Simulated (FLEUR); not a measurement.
Entries from a set of simulations; values are calculated unless marked as measured.

CrSe2: which magnetic order is lowest. Symmetry: P-3m1, No. 164, trigonal system. The conventional cell has a = 3.528 Å, b = 3.528 Å, c = 5.773 Å, α = 90.00°, β = 90.00°, γ = 120.00°. Nearest to Cr lie 6 Se at 2.49 Å. Se has 3 Cr at 2.49 Å nearest. Farther neighbours and most contacts between anions are not listed. The calculation used PBEsol; all-electron FLAPW, Dirac cores, scalar-relativistic bands in FLEUR MaX-R8.1, with kmax 3.6 1/bohr, gmax 10.8 1/bohr, muffin tin radii Cr: 2.29, Se: 2.29 bohr, lmax Cr: [8, 6], Se: [8, 6], hist occupations, smearing width 0.03 eV, mixer Anderson, mixing 0.05, max iterations 130, stop 2.00e-5 me/bohr³, collinear spin, 8×8×4 k-mesh, mesh matched on, starting moments 3 0 0 μB in one of its runs. The lowest state found is ferromagnetic (initial ferro +) and the largest site spin moment is 2.53 μB. The next finished state is antiferromagnetic, 18.7 meV a seeded atom higher and the energy gained by spin polarisation is 772 meV a seeded atom. It took 4 runs, 4.2 min in all on 4 MPI ranks of Intel Xeon 6975P-C (Granite Rapids), shared host (the runs of this entry). The lowest state found is ferromagnetic, reached from the start ferro +, with moments up to 2.53 μB. The next finished state costs 19 meV a seeded atom. The run is spin-polarised, with a total moment of 2.18 μB a cell. Only 4 starts were tried; other patterns of signs, canted and longer-period orders were not.

```xyz
3
Lattice="3.5281 0.0000 0.0000 -1.7640 3.0554 0.0000 0.0000 0.0000 5.7730" Properties=species:S:1:pos:R:3 pbc="T T T"
Cr    0.0000    0.0000    0.0000
Se    1.7640    1.0185    4.3462
Se    0.0000    2.0369    1.4268
```

[Logs and program files are shortened in this print: banners, set-up blocks, solver, clock and traceback lines can be left out without a mark of their own.]

[Logs are printed without paths, hosts, clocks, repeated set-up lines and the standing remarks that a program may print on its own settings, such as how far it seeks lower states.]

[Hosts, paths, dates, database ids (printed as entryN), source tags and the programs' standing remarks are cut or masked in the printed files.]

[Where a cell is said to come from a database of computed structures, the database is the Materials Project.]
